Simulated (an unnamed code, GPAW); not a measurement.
# Polarisability and absorbance of two-dimensional NiSe2 (model structure), part 2 of 2

A sheet has no bulk dielectric constant, so the results for NiSe2 (model structure) are given per area. The cell was made here by substitution or stacking, whether or not such a phase is known. The cell is first relaxed with the unnamed code.

GPAW 26.7.0; DFT, PBE, plane-wave PAW (GPAW data sets), scalar-relativistic, RPA, optical limit.

So far: The structure; Relaxation.

## Step 3: Ground state

First the ground state: is it a metal or has it a gap?

This step: DFT, PBE, plane-wave PAW (GPAW data sets), scalar-relativistic, ground state (GPAW 26.7.0).

The cell differs from the one that the last finished run ended in (c 28.717 → 18.531 Å).

gs.py

```python
from ase import Atoms
from ase.dft.bandgap import bandgap
from gpaw import GPAW, PW, FermiDirac

atoms = Atoms(['Se', 'Se', 'Ni'],
              cell=[[3.538877024558, 0.000000000000, 0.000000000000],
                    [-1.769438512279, 3.064757404136, 0.000000000000],
                    [0.000000000000, 0.000000000000, 18.531000000000]],
              scaled_positions=[[1.000000000000, 1.000000000000, 0.566906455200],
                                [0.666666666667, 0.333333333333, 0.433093544800],
                                [0.333333333333, 0.666666666667, 0.500000000000]],
              pbc=[True, True, False])
atoms.set_initial_magnetic_moments([0.0, 0.0, 1.0])
atoms.calc = GPAW(mode=PW(500), xc='PBE', kpts={'size': (7, 7, 1), 'gamma': True},
                  occupations=FermiDirac(0.05), maxiter=150, txt='gs.txt')
print('energy (eV)', atoms.get_potential_energy())
print('Fermi level (eV)', atoms.calc.get_fermi_level())
print('valence electrons', atoms.calc.get_number_of_electrons())
print('gap (eV)', bandgap(atoms.calc, output=None)[0])
print('direct gap (eV)', bandgap(atoms.calc, direct=True, output=None)[0])
print('moments', atoms.get_magnetic_moments().round(3).tolist())
atoms.calc.write('gs.gpw')
```

The run is started by

```
$ OMP_NUM_THREADS=1 python gs.py
```

Numbers of over 12 decimals in the logs are rounded to 6 here.

The program printed:

```text
__  _  _
 | _ |_)|_||  |
 |__||  | ||/\| - 26.7.0

Versions:
  Python: 3.12.14
  ASE:    3.29.0
  Numpy:  2.5.5
  Scipy:  1.18.1
  Libxc:  7.0.0

Input parameters:
  mode=PW(ecut=500.0),
  kpts=MonkhorstPack(size=(7, 7, 1), gamma=True),
  maxiter=150,
  occupations=Occupations(name='fermi-dirac', width=0.05, fixmagmom=False),
  xc=XC(name='PBE')

Diagonalizing LCAO Hamiltonian
Converting LCAO to pw mode

             Se

        Ni

           Se

Atoms  # Å, Bohr magnetons
|   | symbol |         x |        y |         z |    initial magnetic moments |
| 0 |     Se |  1.769439 | 3.064757 | 10.505344 | ( 0.0000,  0.0000,  0.0000) |
| 1 |     Se |  1.769439 | 1.021586 |  8.025656 | ( 0.0000,  0.0000,  0.0000) |
| 2 |     Ni | -0.000000 | 2.043172 |  9.265500 | ( 0.0000,  0.0000,  1.0000) |

Unit cell  # Å
| periodic |         x |        y |         z |   lengths |     angles |
|      yes |  3.538877 | 0.000000 |  0.000000 |  3.538877 |  90.000000 |
|      yes | -1.769439 | 3.064757 |  0.000000 |  3.538877 |  90.000000 |
|       no |  0.000000 | 0.000000 | 18.531000 | 18.531000 | 120.000000 |

Number of symmetries: 6
Symmetry operations  # r_c * U_cc + t_c -> r_c
|   | kind |            matrix            |
| 0 |  σ   |  1, 1, 0,  0,-1, 0,  0, 0, 1 |
| 1 |  E   |  1, 0, 0,  0, 1, 0,  0, 0, 1 |
| 2 |  C3  |  0, 1, 0, -1,-1, 0,  0, 0, 1 |
| 3 |  σ   |  0,-1, 0, -1, 0, 0,  0, 0, 1 |
| 4 |  σ   | -1, 0, 0,  1, 1, 0,  0, 0, 1 |
| 5 |  C3  | -1,-1, 0,  1, 0, 0,  0, 0, 1 |

BZ-sampling:
  Number of BZ points: 49
  Number of IBZ points: 8

  Monkhorst-Pack size: [7, 7, 1]
  Monkhorst-Pack shift: [0, 0, 0]

K-points  # in reciprocal-cell coordinates
|   |                                coordinates |     weight |
| 0 | (  0.00000000,   0.00000000,   0.00000000) | 0.02040816 |
| 1 | (  0.14285714,   0.00000000,   0.00000000) | 0.12244898 |
| 2 | (  0.28571429,  -0.14285714,   0.00000000) | 0.12244898 |
| 3 | (  0.28571429,   0.00000000,   0.00000000) | 0.12244898 |
| 4 | (  0.42857143,  -0.14285714,   0.00000000) | 0.24489796 |
| 5 | (  0.42857143,   0.00000000,   0.00000000) | 0.12244898 |
| 6 | (  0.42857143,   0.28571429,   0.00000000) | 0.12244898 |
| 7 | (  0.42857143,   0.42857143,   0.00000000) | 0.12244898 |

Plane wave coefficients: 5159
Cutoff: 500.0 eV

Spin-components: 2 (collinear spins)
Bands:           20
Projectors:      16
Spin-degeneracy: 1
Datatype:        complex128

Parallelization:
  kpt:    1
  domain: 1
  band:   1

Density:
  Valence electrons: 28.0
  Components: 2
  Grid points: [20 20 96]
  Charge: 0.0  # |e|

Potential:
  Grid points: [20 20 96]

species:
  Se:
    name:    Selenium
    id:
    Z:       34.0
    valence: 6
    core:    28
    charge:  0.0  # [|e|]
    compensation charges:
      type: gauss
      rc: 0.27  # [Å]
      lmax: 2
    cutoffs:
      filter: 1.77  # [Å]
      core: 2.67  # [Å]
    projectors
    | kind |    occ | energy [eV] | rcut [Å] |
    |   4s |  2.000 |     -17.277 |    0.847 |
    |   4p |  4.000 |      -6.512 |    1.005 |
    |    s |        |       9.935 |    0.847 |
    |    p |        |      20.699 |    1.005 |
    |    d |        |       0.000 |    0.847 |

    Using partial waves for Se as LCAO basis

  Ni:
    name:    Nickel
    id:
    Z:       28.0
    valence: 16
    core:    12
    charge:  0.0  # [|e|]
    compensation charges:
      type: gauss
      rc: 0.36  # [Å]
      lmax: 2
    cutoffs:
      filter: 2.14  # [Å]
      core: 1.98  # [Å]
    projectors
    | kind |    occ | energy [eV] | rcut [Å] |
    |   4s |  2.000 |      -5.642 |    1.164 |
    |   3p |  6.000 |     -71.394 |    1.207 |
    |   4p |  0.000 |      -1.226 |    1.207 |
    |   3d |  8.000 |      -8.875 |    1.138 |
    |    s |        |      21.570 |    1.164 |
    |    d |        |      18.337 |    1.138 |

    Using partial waves for Ni as LCAO basis

Reference energy: -173575.062708  # eV

eigensolver:
  PPCG
  Converge bands: occupied
  niter=2

density mixing:
  MSR1-Mixer
  Pratt-step length: 0.05
  Maximum mixing coefficient: 0.75
  Old densities: 10
  SVD Regularization: 0.005
  Good broyden scale: 1.0
  Trust region scale: 1.0
  Backstep threshold: 4.0
  History deletion threshold: 6.0
  Fourier metric: weight=20.0, sigma=0.015

occupation numbers:
  Fermi-Dirac:
    width: 0.0500  # eV

poisson solver:
  ecut: 4000.0  # eV

xc functional:
  name: PBE with 2 nearest neighbor stencil

convergence criteria:
- Maximum [total energy] change in last 3 cyles: 0.0005 eV / valence electron
- Maximum integral of absolute [dens]ity change: 0.0001 electrons / valence electron
- Maximum integral of absolute [eigenst]ate change: 4e-08 eV^2 / valence electron
maximum number of iterations: 150

SCF iterations
|iter     |      energy | eigst |  dens |  magmom |
|iter:   1||  -15.675096 | +0.33 |       |  +1.0005|
|iter:   2||  -15.110284 | -1.14 | -0.97 |  +0.9540|
|iter:   3||  -14.910897 | -1.39 | -1.07 |  +0.7530|
|iter:   4||  -14.977702 | -2.10 | -1.27 |  +0.4324|
|iter:   5||  -14.987416 | -1.88 | -1.45 |  +0.0804|
|iter:   6||  -14.990845c| -2.67 | -1.87 |  -0.0251|
|iter:   7||  -14.994193c| -3.36 | -2.17 |  -0.0269|
|iter:   8||  -14.995535c| -3.07 | -2.30 |  -0.0210|
|iter:   9||  -14.993931c| -3.48 | -2.29 |  -0.0104|
|iter:  10||  -14.994019c| -4.59 | -2.96 |  -0.0015|
|iter:  11||  -14.994020c| -5.20 | -3.55 |  +0.0001|
|iter:  12||  -14.994019c| -5.68 | -4.18c|  +0.0001|
|iter:  13||  -14.994019c| -6.07 | -4.67c|  +0.0000|
|iter:  14||  -14.994019c| -6.44 | -5.17c|  -0.0000|
|iter:  15||  -14.994019c| -6.79 | -5.74c|  -0.0000|
|iter:  16||  -14.994019c| -7.12 | -6.35c|  -0.0000|
|iter:  17||  -14.994019c| -7.42c| -6.82c|  +0.0000|

Converged in 17 steps
Energy contributions relative to reference atoms: (reference = -173575.062708)

Energy contributions:
  Kinetic:          15.513449
  Coulomb:         -14.067680
  Zero:              0.039403
  External:          0.000000
  Xc:              -16.478203
  Entropy:          -0.001975
  Spinorbit:         0.000000
  ----------------------------
  Free energy:     -14.995007
  Extrapolated:    -14.994019

dipole moment: (20.349107, -11.748531, 0.000141)  # |e|*Ang

Total magnetic moment: (0.000000, 0.000000, 0.000000)

Local magnetic moments
|        x |        y |         z |
| 0.000000 | 0.000000 | -0.000000 |  # Se   0
| 0.000000 | 0.000000 | -0.000000 |  # Se   1
| 0.000000 | 0.000000 |  0.000001 |  # Ni   2

Fermi level: -1.562
Eigenvalues  # (at kpt = [0.000, 0.000, 0.000])
| band index |      eig [eV] | occ [0-1] |      eig [eV] | occ [0-1] |
|          0 |       -66.094 |     1.000 |       -66.094 |     1.000 |
|        ... |               |           |               |           |
|          6 |        -5.781 |     1.000 |        -5.781 |     1.000 |
|          7 |        -5.781 |     1.000 |        -5.781 |     1.000 |
|          8 |        -4.159 |     1.000 |        -4.159 |     1.000 |
|          9 |        -4.159 |     1.000 |        -4.159 |     1.000 |
|         10 |        -3.300 |     1.000 |        -3.300 |     1.000 |
|         11 |        -2.577 |     1.000 |        -2.577 |     1.000 |
|         12 |        -1.710 |     0.951 |        -1.710 |     0.951 |
|         13 |        -1.710 |     0.951 |        -1.710 |     0.951 |
|         14 |        -0.097 |     0.000 |        -0.097 |     0.000 |
|         15 |        -0.097 |     0.000 |        -0.097 |     0.000 |
|         16 |         2.584 |     0.000 |         2.584 |     0.000 |
|         17 |         3.004 |     0.000 |         3.004 |     0.000 |
|         18 |         3.562 |     0.000 |         3.562 |     0.000 |
|         19 |         3.715 |     0.000 |         3.715 |     0.000 |

Gap: 0.365 eV
Transition (v -> c):
  (s=0, k=0, n=13, [0.00, 0.00, 0.00]) -> (s=0, k=6, n=14, [0.43, 0.29, 0.00])
Direct/indirect transitions are different
Direct gap: 0.999 eV
Transition at: (s=0, k=1, n=13, [0.14, 0.00, 0.00])
vacuum-level: 3.350  # V

--- standard output ---
energy (eV) -14.994019
Fermi level (eV) -1.562132
valence electrons 28.0
gap (eV) 0.365063
direct gap (eV) 0.998883
moments [-0.0, -0.0, 0.0]
```

Numbers from this step:

```
energy                 : -14.99 eV
Fermi energy           : -1.562 eV
gap on the k-mesh      : 0.3651 eV
direct gap on the mesh : 0.9989 eV
electrons              : 28
```

There is a gap, 0.37 eV on this mesh (points off the mesh can give less), so no carriers' term is needed.

## Step 4: Bands for the response

The response needs many more empty bands than the density does.

This step: DFT, PBE, plane-wave PAW (GPAW data sets), scalar-relativistic, bands at fixed density (GPAW 26.7.0).

nscf.py

```python
from ase.dft.bandgap import bandgap
from gpaw import GPAW, FermiDirac

calc = GPAW('gs.gpw').fixed_density(kpts={'size': (18, 18, 1), 'gamma': True}, nbands=55, convergence={'bands': 49},
                                    occupations=FermiDirac(0.001), txt='nscf.txt')
print('gap (eV)', bandgap(calc, output=None)[0])
print('direct gap (eV)', bandgap(calc, direct=True, output=None)[0])
print('top band over the Fermi level (eV)', min(calc.get_eigenvalues(kpt=k)[48] for k in range(len(calc.get_ibz_k_points()))) - calc.get_fermi_level())
calc.write('full.gpw', mode='all')
```

The run is started by

```
$ OMP_NUM_THREADS=1 python nscf.py
```

The program printed:

```text
Diagonalizing LCAO Hamiltonian
Converting LCAO to pw mode
convergence criteria:
- Maximum integral of absolute [eigenst]ate change: 4e-08 eV^2 / valence electron
maximum number of iterations: 150

SCF iterations
|iter     |      energy | eigst |  dens |  magmom |
|iter:   1||             | +3.53 |       |  +0.0000|
|iter:   2||             | +2.28 |       |  +0.0000|
|iter:   3||             | +1.57 |       |  +0.0000|
|iter:   4||             | +0.62 |       |  +0.0000|
|iter:   5||             | -0.21 |       |  +0.0000|
|iter:   6||             | -1.13 |       |  +0.0000|
|iter:   7||             | -1.90 |       |  +0.0000|
|iter:   8||             | -2.76 |       |  +0.0000|
|iter:   9||             | -3.48 |       |  +0.0000|
|iter:  10||             | -4.28 |       |  +0.0000|
|iter:  11||             | -4.97 |       |  +0.0000|
|iter:  12||             | -5.70 |       |  +0.0000|
|iter:  13||             | -6.29 |       |  +0.0000|
|iter:  14||             | -6.75 |       |  +0.0000|
|iter:  15||             | -7.23 |       |  +0.0000|
|iter:  16||             | -7.53c|       |  +0.0000|
SCF steps: 16
  __  _  _
 | _ |_)|_||  |
 |__||  | ||/\| - 26.7.0

Versions:
  Python: 3.12.14
  ASE:    3.29.0
  Numpy:  2.5.5
  Scipy:  1.18.1
  Libxc:  7.0.0

Input parameters:
  mode=PW(ecut=500.0),
  convergence={'bands': 49},
  gpts=array([20, 20, 96]),
  kpts=MonkhorstPack(size=(18, 18, 1), gamma=True),
  maxiter=150,
  nbands=55,
  occupations=Occupations(name='fermi-dirac', width=0.001, fixmagmom=False),
  parallel={},
  xc=XC(name='PBE')

--- standard output ---
gap (eV) 0.223269
direct gap (eV) 0.707960
top band over the Fermi level (eV) 18.115279
```

Numbers from this step:

* gap on the k-mesh: 0.2233 eV
* direct gap on the mesh: 0.7080 eV

## Step 5: Dielectric function, RPA

Transitions between filled and empty bands, summed over the zone, give the optical response, so mesh, band count and broadening shape it.

The induced potential is part of this response.

This step: DFT, PBE, plane-wave PAW (GPAW data sets), scalar-relativistic, RPA, optical limit (GPAW 26.7.0).

df.py

```python
from gpaw.response.df import DielectricFunction

df = DielectricFunction('full.gpw', frequencies={'type': 'nonlinear', 'domega0': 0.03, 'omega2': 8},
                        ecut=30,
                        eta=0.2,
                        nbands=49,
                        truncation='2D',
                        txt='df.txt')
for direction in ['x', 'z']:
    df.get_polarizability(xc='RPA', direction=direction, filename=f'df_{direction}.csv')
```

The run is started by

```
$ OMP_NUM_THREADS=1 python df.py
```

The program printed:

```text
Using integrator: PointIntegrator
NonLinearFrequencyDescriptor(from 0.000 to 85.358 eV, 526 points)
Nonperiodic BCs:  [False False  True]
Using integrator: PointIntegrator
NonLinearFrequencyDescriptor(from 0.000 to 85.358 eV, 526 points)
Nonperiodic BCs:  [False False  True]

Calculating chi0 body with:
    Ground state adapter containing:
    Number of spins: 2
    Number of kpoints: 324
    Number of irreducible kpoints: 37
    Number of completely occupied states: 14
    Number of partially occupied states: 14

    Linear response parametrization:
    q_c: [0.0, 0.0, 0.0]
    Number of frequency points: 526
    Planewave cutoff: 30.0
    Number of bands: 49
    Number of planewaves: 83
    Broadening (eta): 0.2

Integrating chi0 body.

Symmetries of q_c:
    Direct symmetries (Uq -> q): 6
    Indirect symmetries (TUq -> q): 6
In total 12 allowed symmetries.

37 groups of equivalent kpoints. 88.580247% reduction.

Integral kind: spectral function

Calculating chi0 optical extensions with:
    Ground state adapter containing:
    Number of spins: 2
    Number of kpoints: 324
    Number of irreducible kpoints: 37
    Number of completely occupied states: 14
    Number of partially occupied states: 14

    Linear response parametrization:
    Number of frequency points: 526
    Planewave cutoff: 30.0
    Number of bands: 49
    Number of planewaves: 83
    Broadening (eta): 0.2
Integrating chi0 head and wings.

Symmetries of q_c:
    Direct symmetries (Uq -> q): 6
    Indirect symmetries (TUq -> q): 6
In total 12 allowed symmetries.

37 groups of equivalent kpoints. 88.580247% reduction.

Integral kind: spectral function wings
```

This step gave:

```
static polarisability along x : 15.99 Å
```

Some rows of df_x.csv (energy; Re and Im without local fields; Re and Im with them):

```text
0.000000, 17.000328, 0.000000, 15.990757, 0.000000
0.460735, 19.527498, 4.122285, 18.362376, 3.868384
0.943989, 12.665554, 18.557475, 11.861316, 17.420634
1.451455, 0.033605, 13.023983, 0.161476, 12.127987
1.984998, -1.219482, 7.239290, -1.043527, 6.839190
2.546682, -0.577142, 5.322286, -0.393528, 5.088342
3.138794, -1.645440, 4.430623, -1.438431, 4.421925
3.763875, -1.721906, 2.680996, -1.756219, 2.839120
4.424758, -0.522278, 1.637842, -0.688326, 1.656127
5.124608, 0.022656, 1.709921, -0.190890, 1.675899
5.866977, 0.495588, 1.519422, 0.207160, 1.401747
6.655862, 0.447435, 2.313676, 0.299173, 2.013556
7.495775, -0.387504, 2.326217, -0.431417, 2.073614
8.391833, -0.368531, 1.575390, -0.478632, 1.362422
9.349861, -0.202200, 1.686526, -0.262092, 1.265002
10.376517, -0.623353, 1.766778, -0.466205, 1.389447
11.479449, -0.889324, 1.540031, -0.609610, 1.277599
12.667487, -1.018176, 0.887840, -0.838021, 0.777294
13.950874, -0.899828, 0.753433, -0.585312, 0.574595
15.341572, -0.843802, 0.426179, -0.547738, 0.555875
16.853625, -0.700863, 0.267178, -0.595136, 0.439708
```

Sum at mesh points, not converged in k; values under the direct gap are tails of Lorentzian lines. Absorbance of the free sheet, E ∥ x against photon energy; read off at these points:

photon energy (eV), absorbance of the free sheet, E ∥ x (%) and a bar:
```
     0.00        0.0 
     0.50        1.5 ####
     1.00       10.1 ###########################
     1.18       11.2 ##############################
     1.50        9.9 ###########################
     2.00        7.9 #####################
     2.50        7.6 ####################
     2.90        8.7 #######################
     3.00        8.5 #######################
     3.50        7.2 ###################
     4.00        4.9 #############
     4.50        4.4 ############
     5.00        5.1 ##############
     5.50        4.8 #############
     6.00        5.2 ##############
     6.50        7.7 #####################
     7.00        9.0 ########################
     7.32        9.2 #########################
     7.50        9.0 ########################
     8.00        7.4 ####################
     8.50        6.7 ##################
     9.00        6.9 ###################
     9.50        7.4 ####################
    10.00        8.1 ######################
    10.50        8.3 ######################
    11.00        8.3 ######################
    11.50        8.6 #######################
    11.63        8.8 ########################
    12.00        7.7 #####################
    12.50        6.2 #################
    13.00        5.2 ##############
    13.50        4.9 #############
    14.00        4.9 #############
    14.50        5.0 #############
    15.00        5.2 ##############
    15.50        5.1 ##############
    16.00        5.2 ##############
    16.50        5.0 #############
    17.00        4.3 ############
    17.50        3.8 ##########
    18.00        3.5 ##########
```

Sum at mesh points, not converged in k; values under the direct gap are tails of Lorentzian lines. The Im polarisability per area by photon energy; read off at these points:

| photon energy (eV) | E ∥ x (Å) | E ∥ z (Å) |
| --- | --- | --- |
| 0.00 | 0 | 0 |
| 0.50 | 4.64 | 0.00206 |
| 1.00 | 17.6 | 0.00720 |
| 1.50 | 11.6 | 0.0301 |
| 2.00 | 6.75 | 0.0356 |
| 2.50 | 5.14 | 0.0347 |
| 3.00 | 4.89 | 0.0522 |
| 3.50 | 3.50 | 0.0242 |
| 4.00 | 2.02 | 0.0177 |
| 4.50 | 1.59 | 0.0255 |
| 5.00 | 1.69 | 0.0517 |
| 5.50 | 1.43 | 0.112 |
| 6.00 | 1.44 | 0.0662 |
| 6.50 | 2.01 | 0.0927 |
| 7.00 | 2.24 | 0.123 |
| 7.50 | 2.07 | 0.153 |
| 8.00 | 1.57 | 0.134 |
| 8.50 | 1.33 | 0.109 |
| 9.00 | 1.30 | 0.0992 |
| 9.50 | 1.32 | 0.101 |
| 10.00 | 1.39 | 0.137 |
| 10.50 | 1.35 | 0.151 |
| 11.00 | 1.30 | 0.160 |
| 11.50 | 1.28 | 0.171 |
| 12.00 | 1.10 | 0.196 |
| 12.50 | 0.835 | 0.188 |
| 13.00 | 0.660 | 0.212 |
| 13.50 | 0.605 | 0.213 |
| 14.00 | 0.576 | 0.224 |
| 14.50 | 0.569 | 0.220 |
| 15.00 | 0.569 | 0.214 |
| 15.50 | 0.544 | 0.237 |
| 16.00 | 0.535 | 0.282 |
| 16.50 | 0.500 | 0.300 |
| 17.00 | 0.419 | 0.333 |
| 17.50 | 0.352 | 0.401 |
| 17.61 | 0.341 | 0.404 |
| 18.00 | 0.321 | 0.381 |

## Step 6: What came out

```
static polarisability along x : 16.0 Å
```

At this level (PBE, RPA) the NiSe2 sheet has a static in-plane polarisability of 15.99 Å and absorbs 7.6 % of green light at normal incidence. On the mesh the gap is 0.22 eV and the least direct gap 0.71 eV, so on this mesh the band edges lie at different points. Excitons and phonon-assisted transitions are missing; PBE gaps are as a rule too small, which pulls the onset down and the polarisability up. The magnetic state comes from one start and need not be the lowest. The curves end at 18 eV, about where the summed bands run out. GPAW gives the polarisability directly, with the Coulomb interaction cut off across the sheet. The gap is small and seen on the mesh alone; bands may touch between the points, and no carriers' term was added. In this version of GPAW the matrix elements of the optical limit are incomplete, which can lower ε − 1 by up to a tenth where first-row anions or d states rule, and shift it by more in d metals. The sum runs over mesh points 0.11 Å⁻¹ apart with no interpolation, so peaks are partly noise of the mesh; over so small a direct gap single mesh points weigh heavily, so ε∞, n and their changes from run to run can be far off. Besides steps told in other documents, this task had 1 step that the program refused or didn't finish; those not told in a step above aren't shown.

[Machine, clock and banner lines and Python warnings are left out of the logs.]

[Logs are printed without paths, hosts, clocks, repeated set-up lines and the standing remarks that a program may print on its own settings, such as how far it seeks lower states.]

[Hosts, paths, dates, database ids (printed as entryN), source tags and the programs' standing remarks are cut or masked in the printed files.]
